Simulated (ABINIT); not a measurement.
# Beyond one shot: BN (Qingsongite), part 3 of 4

Aim: iterate the self-energy on BN (Qingsongite) and follow the gap from cycle to cycle.

ABINIT 10.8.3; PBE and many-body steps on it, plane waves. Known limits of the many-body steps: not at the basis limit; coarse k mesh.

So far. Step 11 (QSGW, cycle 3): Against the cycle before, the gap moves by +0.170 eV.

## Step 13: Screening, 6×6×6 mesh, 58 bands, screening to 217.7 eV

This step: RPA screening on PBE from quasiparticle energies and orbitals, plane waves, norm-conserving pseudopotentials.

Contents of run.abi:

```
acell 3*1.0 Angstrom
rprim 
  -0.000000000000 1.807500000000 1.807500000000
  1.807500000000 0.000000000000 1.807500000000
  1.807500000000 1.807500000000 -0.000000000000
ntypat 2
znucl 5 7
natom 2
typat 1 2
xred 
  0.000000000000 0.000000000000 0.000000000000
  0.250000000000 0.250000000000 0.250000000000
pp_dirpath "pseudos"
pseudos "B.upf, N.upf"
ecut 36
ngkpt 6 6 6
nshiftk 1
shiftk 0 0 0
kptopt 1
chksymbreak 0
istwfk *1
occopt 1
irdwfk 1
optdriver 3
nband 58
ecuteps 8
inclvkb 2
awtr 1
symchi 1
irdqps 1
gwcalctyp 28
nqptdm 15
qptdm 
  0.1666666667 0.0000000000 0.0000000000
  0.3333333333 0.0000000000 0.0000000000
  0.5000000000 0.0000000000 0.0000000000
  0.1666666667 0.1666666667 0.0000000000
  0.3333333333 0.1666666667 0.0000000000
  0.5000000000 0.1666666667 0.0000000000
  -0.3333333333 0.1666666667 0.0000000000
  -0.1666666667 0.1666666667 0.0000000000
  0.3333333333 0.3333333333 0.0000000000
  0.5000000000 0.3333333333 0.0000000000
  -0.3333333333 0.3333333333 0.0000000000
  0.5000000000 0.5000000000 0.0000000000
  0.5000000000 0.3333333333 0.1666666667
  -0.3333333333 0.3333333333 0.1666666667
  -0.3333333333 0.5000000000 0.1666666667
indata_prefix "in"
outdata_prefix "out"
tmpdata_prefix "tmp"
```

Contents of mrgscr.stdin:

```
2
merged
q0_SCR
out_SCR
1
```

Run with:

```sh
$ OMP_NUM_THREADS=1 mpirun -n 4 abinit run.abi > log; mrgscr < mrgscr.stdin
```

The program printed:

```text
.Version 10.8.3 of ABINIT. v10.8.2 released Aug 2026.

 Symmetries : space group F-4 3 m (#216); Bravais cF (face-center cubic)
[... echo of the input left out ...]
== DATASET  1 ==================================================================
-   mpi_nproc: 4, omp_nthreads: 1 (-1 if OMP is not activated)

--- !DatasetInfo
iteration_state: {dtset: 1, }
dimensions: {natom: 2, nkpt: 16, mband: 58, nsppol: 1, nspinor: 1, nspden: 1, mpw: 869, }
cutoff_energies: {ecut:  36.0, pawecutdg:  -1.0, }
[...]
q-point number  1        q = ( 0.166667, 0.000000, 0.000000) [r.l.u.]
--------------------------------------------------------------------------------
[... chi0 elements left out ...]
  Average fulfillment of the sum rule on Im[epsilon] for q-point    2 :    110.81  [%]

--------------------------------------------------------------------------------
  q-point number  2        q = ( 0.333333, 0.000000, 0.000000) [r.l.u.]
--------------------------------------------------------------------------------
[... chi0 elements left out ...]
  Average fulfillment of the sum rule on Im[epsilon] for q-point    3 :    102.97  [%]

 [... 13 further q-points ...]
```

Run time: 5.8 s. Hardware: 4 MPI ranks of Intel Xeon 6975P-C (Granite Rapids), shared host; peak memory 0.44 GiB.

This step gave:

- plasma frequency: 30.56 eV
- plane waves in the screening matrix: 65

This screening reads the quasiparticle levels of the cycle before.

## Step 14: QSGW, cycle 4

This step: QSGW on PBE, plane waves, norm-conserving pseudopotentials.

run.abi: that of step 13 with these lines changed.

```diff
@@ -23,12 +23,10 @@
 irdwfk 1
-optdriver 3
+optdriver 4
 nband 58
-ecuteps 8
-inclvkb 2
-awtr 1
-symchi 1
-irdqps 1
 gwcalctyp 28
-nqptdm 15
-qptdm 
+ecutsigx 36
+symsigma 0
+nkptgw 16
+kptgw 
+  0.0000000000 0.0000000000 0.0000000000
   0.1666666667 0.0000000000 0.0000000000
@@ -48,2 +46,24 @@
   -0.3333333333 0.5000000000 0.1666666667
+bdgw 
+  1 14
+  1 14
+  1 14
+  1 14
+  1 14
+  1 14
+  1 14
+  1 14
+  1 14
+  1 14
+  1 14
+  1 14
+  1 14
+  1 14
+  1 14
+  1 14
+ecuteps 8
+irdscr 1
+ppmodel 1
+irdqps 1
+rhoqpmix 0.3
 indata_prefix "in"
```

Run with:

```sh
$ OMP_NUM_THREADS=1 mpirun -n 4 abinit run.abi > log
```

The program printed:

```text
.Version 10.8.3 of ABINIT. v10.8.2 released Aug 2026.

 Symmetries : space group F-4 3 m (#216); Bravais cF (face-center cubic)
[... echo of the input left out ...]
== DATASET  1 ==================================================================
-   mpi_nproc: 4, omp_nthreads: 1 (-1 if OMP is not activated)

--- !DatasetInfo
iteration_state: {dtset: 1, }
dimensions: {natom: 2, nkpt: 16, mband: 58, nsppol: 1, nspinor: 1, nspden: 1, mpw: 869, }
cutoff_energies: {ecut:  36.0, pawecutdg:  -1.0, }
[...]
.  kptgw no:  3; Maximum DeltaE = (   0.247  -0.014) for band index: 13
[...]
.  kptgw no: 15; Maximum DeltaE = (   0.631  -0.007) for band index: 13
.  kptgw no: 16; Maximum DeltaE = (   1.090   0.018) for band index: 13

== END DATASET(S) ==============================================================
================================================================================

 -outvars: echo values of variables after computation  --------
           etotal      0.0000000000E+00
            nband          58
             nkpt          16
          spgroup         216
 [... the other variables as echoed above ...]

 Calculation completed.
```

It took 61 s on 4 MPI ranks; peak memory 0.68 GiB.

Numbers from this step:

| Item | Value |
| --- | --- |
| quasiparticle gap on the mesh | 6.670 eV |
| gap of the density functional on the mesh | 4.535 eV |
| k of the valence top | 0, 0, 0 |
| k of the conduction bottom | 0.5, 0.5, 0 |
| least direct quasiparticle gap on the computed points | 11.79 eV |

Against the cycle before, the gap moves by +0.089 eV.

## Step 15: Screening, 6×6×6 mesh, 58 bands, screening to 217.7 eV

This step: RPA screening on PBE, plane waves, norm-conserving pseudopotentials.

Contents of run.abi:

```
acell 3*1.0 Angstrom
rprim 
  -0.000000000000 1.807500000000 1.807500000000
  1.807500000000 0.000000000000 1.807500000000
  1.807500000000 1.807500000000 -0.000000000000
ntypat 2
znucl 5 7
natom 2
typat 1 2
xred 
  0.000000000000 0.000000000000 0.000000000000
  0.250000000000 0.250000000000 0.250000000000
pp_dirpath "pseudos"
pseudos "B.upf, N.upf"
ecut 36
ngkpt 6 6 6
nshiftk 1
shiftk 0 0 0
kptopt 1
chksymbreak 0
istwfk *1
occopt 1
irdwfk 1
optdriver 3
nband 58
ecuteps 8
inclvkb 2
awtr 1
symchi 1
gwcalctyp 28
mbpt_sciss 2.891 eV
nqptdm 1
qptdm 
  0 0 0
indata_prefix "in"
outdata_prefix "out"
tmpdata_prefix "tmp"
```

The program printed:

```text
.Version 10.8.3 of ABINIT. v10.8.2 released Aug 2026.

 Symmetries : space group F-4 3 m (#216); Bravais cF (face-center cubic)
[... echo of the input left out ...]
== DATASET  1 ==================================================================
-   mpi_nproc: 4, omp_nthreads: 1 (-1 if OMP is not activated)

--- !DatasetInfo
iteration_state: {dtset: 1, }
dimensions: {natom: 2, nkpt: 16, mband: 58, nsppol: 1, nspinor: 1, nspden: 1, mpw: 869, }
cutoff_energies: {ecut:  36.0, pawecutdg:  -1.0, }
[...]
[... chi0 elements left out ...]
 For q-point:  0.000010 0.000020 0.000030
  dielectric constant =   3.8045
  dielectric constant without local fields =   4.0533

  Average fulfillment of the sum rule on Im[epsilon] for q-point    1 :     89.78  [%]
[... wings left out ...]
== END DATASET(S) ==============================================================
================================================================================

 -outvars: echo values of variables after computation  --------
           etotal      0.0000000000E+00
            nband          58
             nkpt          16
          spgroup         216
 [... the other variables as echoed above ...]

 Calculation completed.
```

It took 1.7 s on 4 MPI ranks; peak memory 0.12 GiB.

Numbers from this step:

- ε∞ with local fields, on this mesh, along the program's q direction: 3.804
- the same without local fields: 4.053
- plasma frequency: 30.56 eV
- plane waves in the screening matrix: 65

This screening uses the functional's bands under a rigid shift, the mean opening of the cycle before.

## Step 16: Screening, 6×6×6 mesh, 58 bands, screening to 217.7 eV

This step: RPA screening on PBE from quasiparticle energies and orbitals, plane waves, norm-conserving pseudopotentials.

run.abi: that of step 15 with these lines changed.

```diff
@@ -29,7 +29,21 @@
 symchi 1
+irdqps 1
 gwcalctyp 28
-mbpt_sciss 2.891 eV
-nqptdm 1
+nqptdm 15
 qptdm 
-  0 0 0
+  0.1666666667 0.0000000000 0.0000000000
+  0.3333333333 0.0000000000 0.0000000000
+  0.5000000000 0.0000000000 0.0000000000
+  0.1666666667 0.1666666667 0.0000000000
+  0.3333333333 0.1666666667 0.0000000000
+  0.5000000000 0.1666666667 0.0000000000
+  -0.3333333333 0.1666666667 0.0000000000
+  -0.1666666667 0.1666666667 0.0000000000
+  0.3333333333 0.3333333333 0.0000000000
+  0.5000000000 0.3333333333 0.0000000000
+  -0.3333333333 0.3333333333 0.0000000000
+  0.5000000000 0.5000000000 0.0000000000
+  0.5000000000 0.3333333333 0.1666666667
+  -0.3333333333 0.3333333333 0.1666666667
+  -0.3333333333 0.5000000000 0.1666666667
 indata_prefix "in"
```

mrgscr.stdin is that of step 13.

Run with:

```sh
$ OMP_NUM_THREADS=1 mpirun -n 4 abinit run.abi > log; mrgscr < mrgscr.stdin
```

The program printed:

```text
.Version 10.8.3 of ABINIT. v10.8.2 released Aug 2026.

 Symmetries : space group F-4 3 m (#216); Bravais cF (face-center cubic)
[... echo of the input left out ...]
== DATASET  1 ==================================================================
-   mpi_nproc: 4, omp_nthreads: 1 (-1 if OMP is not activated)

--- !DatasetInfo
iteration_state: {dtset: 1, }
dimensions: {natom: 2, nkpt: 16, mband: 58, nsppol: 1, nspinor: 1, nspden: 1, mpw: 869, }
cutoff_energies: {ecut:  36.0, pawecutdg:  -1.0, }
[...]
q-point number  1        q = ( 0.166667, 0.000000, 0.000000) [r.l.u.]
--------------------------------------------------------------------------------
[... chi0 elements left out ...]
  Average fulfillment of the sum rule on Im[epsilon] for q-point    2 :    110.87  [%]

--------------------------------------------------------------------------------
  q-point number  2        q = ( 0.333333, 0.000000, 0.000000) [r.l.u.]
--------------------------------------------------------------------------------
[... chi0 elements left out ...]
  Average fulfillment of the sum rule on Im[epsilon] for q-point    3 :    103.07  [%]

 [... 13 further q-points ...]
```

Run time: 5.8 s. Hardware: 4 MPI ranks; peak memory 0.44 GiB; 22 s of CPU time.

Numbers from this step:

* plasma frequency: 30.56 eV
* plane waves in the screening matrix: 65

This screening reads the quasiparticle levels of the cycle before.

## Step 17: QSGW, cycle 5

This step: QSGW on PBE, plane waves, norm-conserving pseudopotentials.

run.abi: that of step 16 with these lines changed.

```diff
@@ -23,12 +23,10 @@
 irdwfk 1
-optdriver 3
+optdriver 4
 nband 58
-ecuteps 8
-inclvkb 2
-awtr 1
-symchi 1
-irdqps 1
 gwcalctyp 28
-nqptdm 15
-qptdm 
+ecutsigx 36
+symsigma 0
+nkptgw 16
+kptgw 
+  0.0000000000 0.0000000000 0.0000000000
   0.1666666667 0.0000000000 0.0000000000
@@ -48,2 +46,24 @@
   -0.3333333333 0.5000000000 0.1666666667
+bdgw 
+  1 14
+  1 14
+  1 14
+  1 14
+  1 14
+  1 14
+  1 14
+  1 14
+  1 14
+  1 14
+  1 14
+  1 14
+  1 14
+  1 14
+  1 14
+  1 14
+ecuteps 8
+irdscr 1
+ppmodel 1
+irdqps 1
+rhoqpmix 0.3
 indata_prefix "in"
```

Run with:

```sh
$ OMP_NUM_THREADS=1 mpirun -n 4 abinit run.abi > log
```

The program printed:

```text
.Version 10.8.3 of ABINIT. v10.8.2 released Aug 2026.

 Symmetries : space group F-4 3 m (#216); Bravais cF (face-center cubic)
[... echo of the input left out ...]
== DATASET  1 ==================================================================
-   mpi_nproc: 4, omp_nthreads: 1 (-1 if OMP is not activated)

--- !DatasetInfo
iteration_state: {dtset: 1, }
dimensions: {natom: 2, nkpt: 16, mband: 58, nsppol: 1, nspinor: 1, nspden: 1, mpw: 869, }
cutoff_energies: {ecut:  36.0, pawecutdg:  -1.0, }
[...]
.  kptgw no:  3; Maximum DeltaE = (  -0.036  -0.086) for band index: 14
[...]
.  kptgw no: 15; Maximum DeltaE = (  -0.195  -0.045) for band index: 13
.  kptgw no: 16; Maximum DeltaE = (  -0.465  -0.049) for band index: 13

== END DATASET(S) ==============================================================
================================================================================

 -outvars: echo values of variables after computation  --------
           etotal      0.0000000000E+00
            nband          58
             nkpt          16
          spgroup         216
 [... the other variables as echoed above ...]

 Calculation completed.
```

Wall time 62 s (4 MPI ranks); peak memory 0.67 GiB; 4.1 min of CPU time.

Numbers from this step:

- quasiparticle gap on the mesh: 6.686 eV
- gap of the density functional on the mesh: 4.535 eV
- k of the valence top: 0, 0, 0
- k of the conduction bottom: 0.5, 0.5, 0
- least direct quasiparticle gap on the computed points: 11.81 eV

Against the cycle before, the gap moves by +0.016 eV.

## Step 18: Screening, 6×6×6 mesh, 58 bands, screening to 217.7 eV

This step: RPA screening on PBE, plane waves, norm-conserving pseudopotentials.

Contents of run.abi:

```
acell 3*1.0 Angstrom
rprim 
  -0.000000000000 1.807500000000 1.807500000000
  1.807500000000 0.000000000000 1.807500000000
  1.807500000000 1.807500000000 -0.000000000000
ntypat 2
znucl 5 7
natom 2
typat 1 2
xred 
  0.000000000000 0.000000000000 0.000000000000
  0.250000000000 0.250000000000 0.250000000000
pp_dirpath "pseudos"
pseudos "B.upf, N.upf"
ecut 36
ngkpt 6 6 6
nshiftk 1
shiftk 0 0 0
kptopt 1
chksymbreak 0
istwfk *1
occopt 1
irdwfk 1
optdriver 3
nband 58
ecuteps 8
inclvkb 2
awtr 1
symchi 1
gwcalctyp 28
mbpt_sciss 2.914 eV
nqptdm 1
qptdm 
  0 0 0
indata_prefix "in"
outdata_prefix "out"
tmpdata_prefix "tmp"
```

The program printed:

```text
.Version 10.8.3 of ABINIT. v10.8.2 released Aug 2026.

 Symmetries : space group F-4 3 m (#216); Bravais cF (face-center cubic)
[... echo of the input left out ...]
== DATASET  1 ==================================================================
-   mpi_nproc: 4, omp_nthreads: 1 (-1 if OMP is not activated)

--- !DatasetInfo
iteration_state: {dtset: 1, }
dimensions: {natom: 2, nkpt: 16, mband: 58, nsppol: 1, nspinor: 1, nspden: 1, mpw: 869, }
cutoff_energies: {ecut:  36.0, pawecutdg:  -1.0, }
[...]
[... chi0 elements left out ...]
 For q-point:  0.000010 0.000020 0.000030
  dielectric constant =   3.8007
  dielectric constant without local fields =   4.0489

  Average fulfillment of the sum rule on Im[epsilon] for q-point    1 :     89.82  [%]
[... wings left out ...]
== END DATASET(S) ==============================================================
================================================================================

 -outvars: echo values of variables after computation  --------
           etotal      0.0000000000E+00
            nband          58
             nkpt          16
          spgroup         216
 [... the other variables as echoed above ...]

 Calculation completed.
```

The job ended after 1.7 s (4 MPI ranks; peak memory 0.11 GiB; 5.8 s of CPU time).

Numbers from this step:

| Property | Result |
| --- | --- |
| ε∞ with local fields, on this mesh, along the program's q direction | 3.801 |
| the same without local fields | 4.049 |
| plasma frequency | 30.56 eV |
| plane waves in the screening matrix | 65 |

This screening uses the functional's bands under a rigid shift, the mean opening of the cycle before.

(Continued in part 4 of 4.)

[Paths, hosts, dates, memory and timing lines, banners, echoed tables and standing remarks are left out of the program output.]

[Logs are printed without paths, hosts, clocks, repeated set-up lines and the standing remarks that a program may print on its own settings, such as how far it seeks lower states.]

[Runs of the session that timed out or met a known fault of the program may be left out.]

[Hosts, paths, dates, database ids (printed as entryN), source tags and the programs' standing remarks are cut or masked in the printed files.]

[G0W0 gaps are taken among the corrected bands and points alone; a level outside them can change the order at an edge.]

[Where the unnamed code stands beside ABINIT at settings called matched, ABINIT's density can come from a denser mesh and the files from another edition; pairs whose starting gaps differed by over 0.03 eV were left out, so agreement reads better than it is.]
